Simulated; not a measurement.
## Zn_In in InP (F-43m), charge +1

How does the lattice of InP (F-43m) respond to Zn_In at charge +1, and which states lie at the filling edge? The model is a cell of 54 host atoms with 1 In taken out and 1 Zn put in.

Program: an electronic-structure code. Level of theory: plane-wave PAW DFT, r2SCAN and HSE06; relaxation and single points of a defect supercell at fixed charge in a uniform background. Results are calculated unless marked as measured.

Most raw output is cut from this account.

In doubt: the hybrid run may have settled on a false gap or state (step 4), so the values of those runs are not to be relied on.

**1. The structure**

The cell holds 54 atoms: 26 In, 27 P and 1 Zn. Its edges and angles: a = 12.532 Å, b = 12.532 Å, c = 12.532 Å, α = 60.0°, β = 60.0°, γ = 60.0°. It derives from InP (space group F-43m). Nearest the centre at fractional (0.333, 0.667, 0.667): Zn35 at 0.00 Å, P30 at 2.56 Å, P34 at 2.56 Å, P18 at 2.56 Å, P36 at 2.56 Å, In17 at 4.18 Å, In5 at 4.18 Å, In23 at 4.18 Å. The cell carries charge +1.

Structure file:

```xyz
54
Lattice="0.0000 8.8613 8.8613 8.8613 0.0000 8.8613 8.8613 8.8613 0.0000" Properties=species:S:1:pos:R:3 pbc="T T T"
In    0.0000    0.0000    0.0000
P     1.4768    1.4768    1.4768
In    2.9537    2.9537    0.0000
P     4.4307    4.4307    1.4768
In    5.9076    5.9076    0.0000
P     7.3844    7.3844    1.4768
In    2.9537    0.0000    2.9537
P     4.4307    1.4768    4.4307
In    5.9075    2.9537    2.9537
P     7.3845    4.4307    4.4307
In    8.8613    5.9076    2.9537
P    10.3383    7.3844    4.4307
In    5.9076    0.0000    5.9076
P     7.3844    1.4768    7.3844
In    8.8613    2.9537    5.9076
P    10.3383    4.4307    7.3844
In   11.8152    5.9076    5.9076
P    13.2920    7.3844    7.3844
In    0.0000    2.9537    2.9537
P     1.4768    4.4307    4.4307
In    2.9537    5.9075    2.9537
P     4.4307    7.3845    4.4307
In    5.9076    8.8613    2.9537
P     7.3844   10.3383    4.4307
In    2.9537    2.9537    5.9075
P     4.4307    4.4307    7.3845
In    5.9075    5.9075    5.9075
P     7.3845    7.3845    7.3845
In    8.8613    8.8613    5.9075
P    10.3383   10.3383    7.3845
In    5.9076    2.9537    8.8613
P     7.3844    4.4307   10.3383
In    8.8613    5.9075    8.8613
P    10.3383    7.3845   10.3383
Zn   11.8152    8.8613    8.8613
P    13.2920   10.3383   10.3383
In    0.0000    5.9076    5.9076
P     1.4768    7.3844    7.3844
In    2.9537    8.8613    5.9076
P     4.4307   10.3383    7.3844
In    5.9076   11.8152    5.9076
P     7.3844   13.2920    7.3844
In    2.9537    5.9076    8.8613
P     4.4307    7.3844   10.3383
In    5.9075    8.8613    8.8613
P     7.3845   10.3383   10.3383
In    8.8613   11.8152    8.8613
P    10.3383   13.2920   10.3383
In    5.9076    5.9076   11.8152
P     7.3844    7.3844   13.2920
In    8.8613    8.8613   11.8152
P    10.3383   10.3383   13.2920
In   11.8152   11.8152   11.8152
P    13.2920   13.2920   13.2920
```

Known beforehand: the electronic dielectric constant, 11.88, and the static one, 14.87, computed on the host (DFPT, PBEsol).

The cell's shortest repeat is 12.5 Å.

**2. Relaxation, r2SCAN**

Random displacements of about 0.05 Å break the site symmetry at the start, so that the relaxation can reach a distorted minimum if there is one. Forces are taken on a 2×2×2 shifted mesh. The cell holds 1 electron fewer than the neutral one, with a uniform background that keeps it neutral on the whole.

qp1.relax/input.yaml reads:

```yaml
crystal:
  lattice:
    - [0.0, 2.95377733, 2.95377733]
    - [2.95377733, 0.0, 2.95377733]
    - [2.95377733, 2.95377733, 0.0]
  atoms:
    - { symbol: In, position: [0.0, 0.0, 0.0] }
    - { symbol: P, position: [0.25, 0.25, 0.25] }
  supercell: [3, 3, 3]
  defects: [{ substitution: { at: 34, symbol: Zn } }]
total_charge: 1
basis:
  ecutwfc: 500
  xc_grid: 2
hamiltonian:
  xc: r2scan
  pseudopotentials: { kind: paw, paw: { folder: soft_1 } }
kpoints:
  mp_grid: { grid: [2, 2, 2], shift: [0.5, 0.5, 0.5] }
scf:
  occupations: { method: fixed }
  max_iter: 80
output:
  forces: true
  charged_corrections:
    epsilon: 11.88
    static_epsilon: 14.87
    defect_position: [0.333333, 0.666667, 0.666667]
relax:
  f_tol: 0.02
  max_steps: 60
  random_displacement: { amplitude: 0.05, seed: 2685 }
checkpoint:
  write: "../qp1.relax.run"
  compress: false
  write_wavefunctions: true
  write_every: 100000
```

Started as:

```
> dft run input.yaml --threads 32 --pin off --max-ram 84787MiB --backend cuda --events-out ev --progress --plain --runs-dir out --max-vram 78GiB
```

Elapsed: 13 s, on 1 × NVIDIA GB200 with 32 threads of Arm Neoverse V2, shared host; peak memory 3.5 GiB.

Step by step:

```csv
step,energy less that of the first step (eV),largest force component (eV/Å)
1,0.0000,1.0357
2,-0.8216,0.2735
3,-0.9125,0.0624
4,-0.9146,0.0296
5,-0.9149,0.0080
6,-0.9149,0.0011
```

The atoms that moved most (Å, from the sites as typed, ahead of the random displacement, the mean shift of all atoms taken out):

```csv
atom,dx,dy,dz,length
P36,-0.085,-0.088,-0.084,0.148
P30,0.076,-0.089,0.078,0.141
P18,-0.088,0.074,0.080,0.140
P34,0.079,0.075,-0.087,0.139
In33,0.036,0.037,0.023,0.056
In17,0.024,0.036,0.035,0.056
In29,0.035,0.027,0.034,0.056
In21,-0.016,0.036,-0.032,0.051
```

The largest force component ends at 0.0011 eV/Å, within the tolerance of 0.02 eV/Å. The energy fell by 0.91 eV, counted from the randomly displaced start.

Neighbours of Zn35 at the end:

```csv
atom,distance (Å)
P36,2.388
P30,2.418
P18,2.427
P34,2.432
In31,4.119
In53,4.121
In23,4.125
In25,4.127
In13,4.129
In47,4.130
In51,4.132
In5,4.136
In21,4.137
In29,4.142
In17,4.146
In33,4.148
```

**3. Levels and charges at this geometry**

This run also reports how far each state near the gap is spread.

qp1.semi/input.yaml reads:

```yaml
crystal:
  checkpoint: "../qp1.relax.run"
  host: checkpoint
total_charge: 1
basis:
  ecutwfc: 500
  xc_grid: 2
hamiltonian:
  xc: r2scan
  pseudopotentials: { kind: paw, paw: { folder: soft_1 } }
kpoints:
  mp_grid: { grid: [2, 2, 2], shift: [0.5, 0.5, 0.5] }
scf:
  occupations: { method: fixed }
  max_iter: 80
output:
  forces: true
  charged_corrections:
    epsilon: 11.88
    static_epsilon: 14.87
    defect_position: [0.333333, 0.666667, 0.666667]
  eigenvalues: true
  eigenstates: { localisation: true }
checkpoint:
  read: "../qp1.relax.run"
  write: "../qp1.semi.run"
  compress: false
  write_wavefunctions: false
  write_every: 100000
```

Run time: 3.3 s. Hardware: 1 × NVIDIA GB200 with 32 threads; peak memory 2.3 GiB; 32 s of CPU time.

States next to the filling edge at the first k-point, on the run's own zero (eigenstates.tsv). The participation number counts the atoms that a state is spread over, of 54; bands count from 0.

```csv
spin,band,energy (eV),occupation,participation,largest share on,share
both,236,5.671,2.00,36.1,P26,0.04
both,237,5.715,2.00,35.4,P30,0.07
both,238,5.715,2.00,35.2,P34,0.06
both,239,5.912,2.00,39.9,P30,0.05
both,240,5.918,2.00,39.9,P34,0.05
both,241,6.380,2.00,37.7,P30,0.05
both,242,6.385,0.00,37.5,P34,0.05
both,243,8.092,0.00,53.5,P2,0.02
both,244,8.318,0.00,53.3,In9,0.02
both,245,8.571,0.00,53.4,In9,0.02
both,246,8.779,0.00,49.4,In31,0.03
```

**4. Single point, HSE06**

Exact exchange opens the gap and lessens the self-interaction that spreads bound carriers; this run is a single point, since a relaxation would cost many times more. This run also reports how far each state near the gap is spread.

qp1.hybm/input.yaml, as its differences from qp1.semi/input.yaml of step 3:

```diff
@@ -5,6 +5,6 @@
 basis:
-  ecutwfc: 500
+  ecutwfc: 420
   xc_grid: 2
 hamiltonian:
-  xc: r2scan
+  xc: hse06
   pseudopotentials: { kind: paw, paw: { folder: soft_1 } }
@@ -24,4 +24,3 @@
 checkpoint:
-  read: "../qp1.relax.run"
-  write: "../qp1.semi.run"
+  write: "../qp1.hybm.run"
   compress: false
```

Run time: 31 s. Hardware: 1 × NVIDIA GB200 with 32 threads; peak memory 4.7 GiB.

Under HSE06 at a 2×2×2 shifted mesh the largest force component on this structure is 0.10 eV/Å, so it isn't at rest in these settings.

From the caveats of place-levels on the HSE06 run of this state at a 2×2×2 shifted mesh, each cut to its opening words:

- charge +1: how wide its charge is, is not read beside other atoms or cores, and a band state would take no correction
- charge +1: a band-filling correction moves a carrier to the host's band edge, which changes its energy by -0.203 eV
- charge +1: filled levels lie above empty ones at the fixed electron count
- charge +1: flagged: frontier gap under zero transfer term shift

**5. Outcome**

```json
{
  "charge": "+1",
  "total moment": "none, the run has no spin polarisation",
  "energy gained in the first finished relaxation of this state as set up": "0.91 eV, from the randomly displaced start",
  "largest displacement from the ideal sites (r2SCAN)": "0.15 Å",
  "neighbours of Zn35 (r2SCAN)": "P 2.39, P 2.42, P 2.43, P 2.43, In 4.12, In 4.12, In 4.12, In 4.13, In 4.13, In 4.13, In 4.13, In 4.14, In 4.14, In 4.14 Å",
  "move of Zn35 off its site": "0.02 Å",
  "states at the filling edge (r2SCAN, 2×2×2 shifted mesh)": "highest filled above lowest empty",
  "states at the filling edge (HSE06, 2×2×2 shifted mesh)": "highest filled above lowest empty"
}
```

In words: At charge +1 the cell relaxes by 0.91 eV from its start (a figure that depends in part on that start) in its first finished relaxation; after the last one (r2SCAN) atoms stand up to 0.15 Å from the ideal sites. place-levels (HSE06) holds charge +1 at 0 μB (lowest) and 2 μB (0.06 eV over the lowest), and puts (+1/0) at 0.00 eV (with band filling) (no change of the lowest state) above the valence top, with a gap of 1.34 eV. The energy fell by 0.915 eV from the randomly displaced start; against the sites as typed, P36 ends farthest off, by 0.15 Å, once the mean shift is taken out. Under r2SCAN at a 2×2×2 shifted mesh, the highest filled level lies above the lowest empty one, over k-points or spin channels, which fixed occupations don't describe. Under r2SCAN at a 2×2×2 shifted mesh, the place-levels run that reads this state adds a band-filling term of -0.24 eV, which it does where it finds carriers beyond a band edge of the host. Under HSE06 at a 2×2×2 shifted mesh, the highest filled level lies above the lowest empty one, over k-points or spin channels, which fixed occupations don't describe. Under HSE06 at a 2×2×2 shifted mesh, the place-levels run that reads this state adds a band-filling term of -0.20 eV, which it does where it finds carriers beyond a band edge of the host. Keep in mind (r2SCAN results): r2SCAN makes the gap too small and tends to spread out bound carriers; spin–orbit coupling, which can matter with heavy atoms, is left out.

[Logs are printed without paths, hosts, clocks, repeated set-up lines and the standing remarks that a program may print on its own settings, such as how far it seeks lower states.]

[Hosts, paths, dates, database ids (printed as entryN), source tags and the programs' standing remarks are cut or masked in the printed files.]

[A defect's name tells the site on which it was built; relaxed atoms can leave that site.]

[For some hosts the program warned that the k-mesh of the response run may be too coarse for force constants and the static dielectric constant; such warnings are not shown here.]
